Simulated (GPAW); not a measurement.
# Cost against accuracy in the optics of BAs

Aim: to see which settings the spectrum of BAs depends on, and what each costs.

Method: DFT, LDA, plane-wave PAW (GPAW data sets), scalar-relativistic, RPA, optical limit, in GPAW 26.7.0.

Most raw output is cut from this account.

### Step 1. The structure

It takes space group F-43m (No. 216, cubic). The conventional cell has a = 4.777 Å, b = 4.777 Å, c = 4.777 Å, α = 90.00°, β = 90.00°, γ = 90.00°. As has 4 B at 2.07 Å nearest. B has 4 As at 2.07 Å nearest. Farther neighbours are not listed.

As a file:

```
As B
1.0
     0.00000    2.38850    2.38850
     2.38850    0.00000    2.38850
     2.38850    2.38850    0.00000
As B
1 1
Direct
  0.75000 0.75000 0.75000
  0.00000 0.00000 0.00000
```

### Step 2. Bands for the response

The response needs many more empty bands than the density does.

This step: DFT, LDA, plane-wave PAW (GPAW data sets), scalar-relativistic, bands at fixed density (GPAW 26.7.0).

nscf.py

```python
from ase.dft.bandgap import bandgap
from gpaw import GPAW, FermiDirac

calc = GPAW('gs.gpw').fixed_density(kpts={'size': (12, 12, 12), 'gamma': True}, nbands=33, convergence={'bands': 27},
                                    occupations=FermiDirac(0.001), txt='nscf.txt')
print('gap (eV)', bandgap(calc, output=None)[0])
print('direct gap (eV)', bandgap(calc, direct=True, output=None)[0])
print('top band over the Fermi level (eV)', min(calc.get_eigenvalues(kpt=k)[26] for k in range(len(calc.get_ibz_k_points()))) - calc.get_fermi_level())
calc.write('full.gpw', mode='all')
```

Run with:

```
OMP_NUM_THREADS=1 python nscf.py
```

It took 39 s on 1 thread of Arm Neoverse V1, shared host; peak memory 0.16 GiB.

Read-outs, printed or worked out from the files:

| Property | Result |
| --- | --- |
| gap on the k-mesh | 1.138 eV |
| direct gap on the mesh | 3.270 eV |

### Step 3. Dielectric function, RPA

Transitions between filled and empty bands, summed over the zone, give the optical response, so mesh, band count and broadening shape it.

The induced potential is part of this response.

This step: DFT, LDA, plane-wave PAW (GPAW data sets), scalar-relativistic, RPA, optical limit (GPAW 26.7.0).

df.py

```python
from gpaw.response.df import DielectricFunction

df = DielectricFunction('full.gpw', frequencies={'type': 'nonlinear', 'domega0': 0.03, 'omega2': 8},
                        ecut=50,
                        eta=0.15,
                        nbands=27,
                        txt='df.txt')
for direction in ['x']:
    df.get_dielectric_function(xc='RPA', direction=direction, filename=f'df_{direction}.csv')
```

Run with:

```
OMP_NUM_THREADS=1 python df.py
```

Elapsed: 5 s, on 1 thread; peak memory 0.2 GiB.

Numbers from this step:

| Property | Result |
| --- | --- |
| electronic dielectric constant ε∞, mean over x, y and z (by symmetry where fewer were run) | 9.707 |
| main peak of Im epsilon, first axis | 5.495 eV |

The Im ε, E ∥ x has structure finer than the step of the table below, so its rows give means over 0.5 eV, whole bins alone (the curve runs from 0 to 14.0 eV). Peaks (eV: height): 5.51: 32.0, 6.49: 20.8.

Values under the direct gap are tails of Lorentzian lines. The Im ε, E ∥ x by photon energy; means over each step:

photon energy (eV), Im ε, E ∥ x and a bar:
```
      0.5        0.0 
      1.0        0.1 
      1.5        0.2 
      2.0        0.3 
      2.5        0.5 
      3.0        1.2 #
      3.5        4.4 #####
      4.0        9.2 ##########
      4.5       13.0 ###############
      5.0       17.9 ####################
      5.5       26.7 ##############################
      6.0       14.8 #################
      6.5       18.3 #####################
      7.0       10.7 ############
      7.5        7.1 ########
      8.0        4.9 #####
      8.5        4.0 ####
      9.0        4.7 #####
      9.5        3.2 ####
     10.0        2.3 ###
     10.5        1.5 ##
     11.0        1.6 ##
     11.5        1.8 ##
     12.0        1.5 ##
     12.5        1.3 #
     13.0        1.0 #
     13.5        1.1 #
```

### Step 4. Scissors of 0.4 eV

A scissors shift moves all empty bands up rigidly, as a cheap stand-in for the quasiparticle correction.

df.py, as its differences from that of step 3:

```diff
@@ -6,2 +6,3 @@
                         nbands=27,
+                        eshift=0.4,
                         txt='df.txt')
```

Run with:

```
OMP_NUM_THREADS=1 python df.py
```

Run time: 4.8 s. Hardware: 1 thread; peak memory 0.2 GiB.

Numbers from this step:

| Item | Value |
| --- | --- |
| electronic dielectric constant ε∞, mean over x, y and z (by symmetry where fewer were run) | 9.133 |
| main peak of Im epsilon, first axis | 5.896 eV |

The Im ε has structure finer than the step of the table below, so its rows give means over 0.5 eV, whole bins alone (the curve runs from 0 to 14.0 eV). Peaks (eV: height): base run 5.51: 32.0, 6.49: 20.8; scissors of 0.4 eV 5.92: 31.9, 6.93: 20.9.

The runs together. Table of Im ε by photon energy; means over each step:

```
photon energy (eV)  base run  scissors of 0.4 eV
               0.5    0.0465              0.0367
               1.0    0.0995              0.0776
               1.5     0.169               0.128
               2.0     0.274               0.200
               2.5     0.474               0.314
               3.0      1.16               0.550
               3.5      4.41                1.51
               4.0      9.25                5.55
               4.5      13.0                9.89
               5.0      17.9                14.0
               5.5      26.7                19.5
               6.0      14.8                25.1
               6.5      18.3                14.9
               7.0      10.7                17.6
               7.5      7.08                9.62
               8.0      4.90                6.52
               8.5      4.04                4.58
               9.0      4.68                4.31
               9.5      3.24                4.38
              10.0      2.31                3.10
              10.5      1.48                2.11
              11.0      1.60                1.44
              11.5      1.79                1.69
              12.0      1.50                1.75
              12.5      1.33                1.45
              13.0      1.03                1.26
              13.5      1.09                1.06
```

ε∞ goes from 9.71 to 9.13 and the main peak goes from 5.50 to 5.90 eV, at about the same cost with the bands' step included (this step alone took 4.8 s, against 5 s).

### Step 5. Scissors of 0.8 eV

The gap is opened by hand; the transitions move up and the static response falls.

df.py, as its differences from that of step 4:

```diff
@@ -6,3 +6,3 @@
                         nbands=27,
-                        eshift=0.4,
+                        eshift=0.8,
                         txt='df.txt')
```

Run with:

```
OMP_NUM_THREADS=1 python df.py
```

The job ended after 4.8 s (1 thread; peak memory 0.2 GiB).

Numbers from this step:

- electronic dielectric constant ε∞, mean over x, y and z (by symmetry where fewer were run): 8.632
- main peak of Im epsilon, first axis: 6.294 eV

The Im ε has structure finer than the step of the table below, so its rows give means over 0.5 eV, whole bins alone (the curve runs from 0 to 14.0 eV). Peaks (eV: height): base run 5.51: 32.0, 6.49: 20.8; scissors of 0.8 eV 6.28: 32.1, 7.32: 20.9.

The runs together. The Im ε by photon energy; means over each step:

```
photon energy (eV)  base run  scissors of 0.8 eV
               0.5    0.0465              0.0295
               1.0    0.0995              0.0619
               1.5     0.169               0.101
               2.0     0.274               0.152
               2.5     0.474               0.227
               3.0      1.16               0.355
               3.5      4.41               0.642
               4.0      9.25                1.97
               4.5      13.0                6.67
               5.0      17.9                10.7
               5.5      26.7                14.7
               6.0      14.8                22.1
               6.5      18.3                22.3
               7.0      10.7                15.8
               7.5      7.08                16.2
               8.0      4.90                8.82
               8.5      4.04                6.01
               9.0      4.68                4.28
               9.5      3.24                4.61
              10.0      2.31                4.02
              10.5      1.48                2.95
              11.0      1.60                1.92
              11.5      1.79                1.44
              12.0      1.50                1.78
              12.5      1.33                1.70
              13.0      1.03                1.42
              13.5      1.09                1.17
```

ε∞ goes from 9.71 to 8.63 and the main peak goes from 5.50 to 6.29 eV, at about the same cost with the bands' step included (this step alone took 4.8 s, against 5 s).

### Step 6. Scissors of 1.2 eV

df.py, as its differences from that of step 5:

```diff
@@ -6,3 +6,3 @@
                         nbands=27,
-                        eshift=0.8,
+                        eshift=1.2,
                         txt='df.txt')
```

Run with:

```
OMP_NUM_THREADS=1 python df.py
```

It took 4.9 s on 1 thread; peak memory 0.2 GiB.

Numbers from this step:

```
electronic dielectric constant ε∞, mean over x, y and z (by symmetry where fewer were run) : 8.194
main peak of Im epsilon, first axis                                                        : 6.695 eV
```

The Im ε has structure finer than the step of the table below, so its rows give means over 0.5 eV, whole bins alone (the curve runs from 0 to 14.0 eV). Peaks (eV: height): base run 5.51: 32.0, 6.49: 20.8; scissors of 1.2 eV 6.71: 32.0, 7.73: 20.9.

The runs together. Table of Im ε by photon energy; means over each step:

```
photon energy (eV)  base run  scissors of 1.2 eV
               0.5    0.0465              0.0242
               1.0    0.0995              0.0503
               1.5     0.169              0.0809
               2.0     0.274               0.120
               2.5     0.474               0.173
               3.0      1.16               0.254
               3.5      4.41               0.399
               4.0      9.25               0.761
               4.5      13.0                2.61
               5.0      17.9                7.70
               5.5      26.7                11.5
               6.0      14.8                15.3
               6.5      18.3                25.1
               7.0      10.7                18.8
               7.5      7.08                17.1
               8.0      4.90                14.2
               8.5      4.04                8.20
               9.0      4.68                5.59
               9.5      3.24                4.04
              10.0      2.31                4.86
              10.5      1.48                3.67
              11.0      1.60                2.77
              11.5      1.79                1.73
              12.0      1.50                1.47
              12.5      1.33                1.82
              13.0      1.03                1.65
              13.5      1.09                1.40
```

ε∞ goes from 9.71 to 8.19 and the main peak goes from 5.50 to 6.69 eV, at about the same cost with the bands' step included (this step alone took 4.9 s, against 5 s).

### Step 7. Scissors of 1.6 eV

df.py, as its differences from that of step 6:

```diff
@@ -6,3 +6,3 @@
                         nbands=27,
-                        eshift=1.2,
+                        eshift=1.6,
                         txt='df.txt')
```

Run with:

```
OMP_NUM_THREADS=1 python df.py
```

Elapsed: 4.8 s, on 1 thread; peak memory 0.2 GiB.

Numbers from this step:

- electronic dielectric constant ε∞, mean over x, y and z (by symmetry where fewer were run): 7.807
- main peak of Im epsilon, first axis: 7.094 eV

The Im ε has structure finer than the step of the table below, so its rows give means over 0.5 eV, whole bins alone (the curve runs from 0 to 14.0 eV). Peaks (eV: height): base run 5.51: 32.0, 6.49: 20.8; scissors of 1.6 eV 7.10: 32.1, 8.09: 20.7.

The runs together. Table of Im ε by photon energy; means over each step:

```
photon energy (eV)  base run  scissors of 1.6 eV
               0.5    0.0465              0.0201
               1.0    0.0995              0.0416
               1.5     0.169              0.0662
               2.0     0.274              0.0964
               2.5     0.474               0.136
               3.0      1.16               0.192
               3.5      4.41               0.281
               4.0      9.25               0.448
               4.5      13.0               0.932
               5.0      17.9                3.43
               5.5      26.7                8.56
               6.0      14.8                12.2
               6.5      18.3                16.4
               7.0      10.7                26.8
               7.5      7.08                16.1
               8.0      4.90                18.2
               8.5      4.04                12.3
               9.0      4.68                7.67
               9.5      3.24                5.26
              10.0      2.31                3.94
              10.5      1.48                4.90
              11.0      1.60                3.42
              11.5      1.79                2.56
              12.0      1.50                1.59
              12.5      1.33                1.54
              13.0      1.03                1.83
              13.5      1.09                1.58
```

ε∞ goes from 9.71 to 7.81 and the main peak goes from 5.50 to 7.09 eV, at about the same cost with the bands' step included (this step alone took 4.8 s, against 5 s).

### Step 8. Scissors of 2 eV

df.py, as its differences from that of step 7:

```diff
@@ -6,3 +6,3 @@
                         nbands=27,
-                        eshift=1.6,
+                        eshift=2.0,
                         txt='df.txt')
```

Run with:

```
OMP_NUM_THREADS=1 python df.py
```

Elapsed: 4.8 s, on 1 thread; peak memory 0.2 GiB.

Read-outs, printed or worked out from the files:

| Property | Result |
| --- | --- |
| electronic dielectric constant ε∞, mean over x, y and z (by symmetry where fewer were run) | 7.461 |
| main peak of Im epsilon, first axis | 7.494 eV |

The Im ε has structure finer than the step of the table below, so its rows give means over 0.5 eV, whole bins alone (the curve runs from 0 to 14.0 eV). Peaks (eV: height): base run 5.51: 32.0, 6.49: 20.8; scissors of 2 eV 7.50: 32.1, 8.52: 20.9.

The runs together. Im ε against photon energy; means over each step:

```
photon energy (eV)  base run  scissors of 2 eV
               0.5    0.0465            0.0169
               1.0    0.0995            0.0348
               1.5     0.169            0.0550
               2.0     0.274            0.0791
               2.5     0.474             0.110
               3.0      1.16             0.151
               3.5      4.41             0.212
               4.0      9.25             0.310
               4.5      13.0             0.505
               5.0      17.9              1.19
               5.5      26.7              4.44
               6.0      14.8              9.28
               6.5      18.3              13.0
               7.0      10.7              17.9
               7.5      7.08              26.7
               8.0      4.90              14.9
               8.5      4.04              18.3
               9.0      4.68              10.8
               9.5      3.24              7.13
              10.0      2.31              4.94
              10.5      1.48              4.08
              11.0      1.60              4.73
              11.5      1.79              3.27
              12.0      1.50              2.35
              12.5      1.33              1.51
              13.0      1.03              1.62
              13.5      1.09              1.81
```

ε∞ goes from 9.71 to 7.46 and the main peak goes from 5.50 to 7.49 eV, at about the same cost with the bands' step included (this step alone took 4.8 s, against 5 s).

### Step 9. The ladder

Times include the step that made the bands; memory is that of the last step alone.

Times are for 1 thread of Arm Neoverse V1, shared host. Results by setting:

```
no.                       run  electronic dielectric constant ε∞, mean over x, y and z (by symmetry where fewer were run)  main peak of Im epsilon, first axis (eV)  time  memory (GiB)
  1  dielectric function, RPA                                                                                       9.707                                     5.495  44 s           0.2
  2        scissors of 0.4 eV                                                                                       9.133                                     5.896  44 s           0.2
  3        scissors of 0.8 eV                                                                                       8.632                                     6.294  44 s           0.2
  4        scissors of 1.2 eV                                                                                       8.194                                     6.695  44 s           0.2
  5        scissors of 1.6 eV                                                                                       7.807                                     7.094  44 s           0.2
  6          scissors of 2 eV                                                                                       7.461                                     7.494  44 s           0.2
```

### Step 10. Outcome

| Property | Result |
| --- | --- |
| electronic dielectric constant ε∞, mean over x, y and z (by symmetry where fewer were run) (RPA) | 9.71 |
| main peak of Im epsilon, first axis | 5.50 eV |

What this shows: ε∞ moves most in “scissors of 2 eV” (-23 %), “scissors of 1.6 eV” (-20 %) and “scissors of 1.2 eV” (-16 %). On the mesh the gap is 1.14 eV and the least direct gap 3.27 eV, so on this mesh the band edges lie at different points. Across the runs of step 9 the electronic dielectric constant ε∞, mean over x, y and z (by symmetry where fewer were run) runs from 7.46 (scissors of 2 eV) to 9.71 (dielectric function, RPA). Excitons and phonon-assisted transitions are missing; LDA gaps are as a rule too small, which pulls the onset down and ε∞ up. The sum runs over mesh points, so small or evenly spaced maxima can still be ripples of the mesh.

[Machine, clock and banner lines and Python warnings are left out of the logs.]

[Logs are printed without paths, hosts, clocks, repeated set-up lines and the standing remarks that a program may print on its own settings, such as how far it seeks lower states.]

[Hosts, paths, dates, database ids (printed as entryN), source tags and the programs' standing remarks are cut or masked in the printed files.]
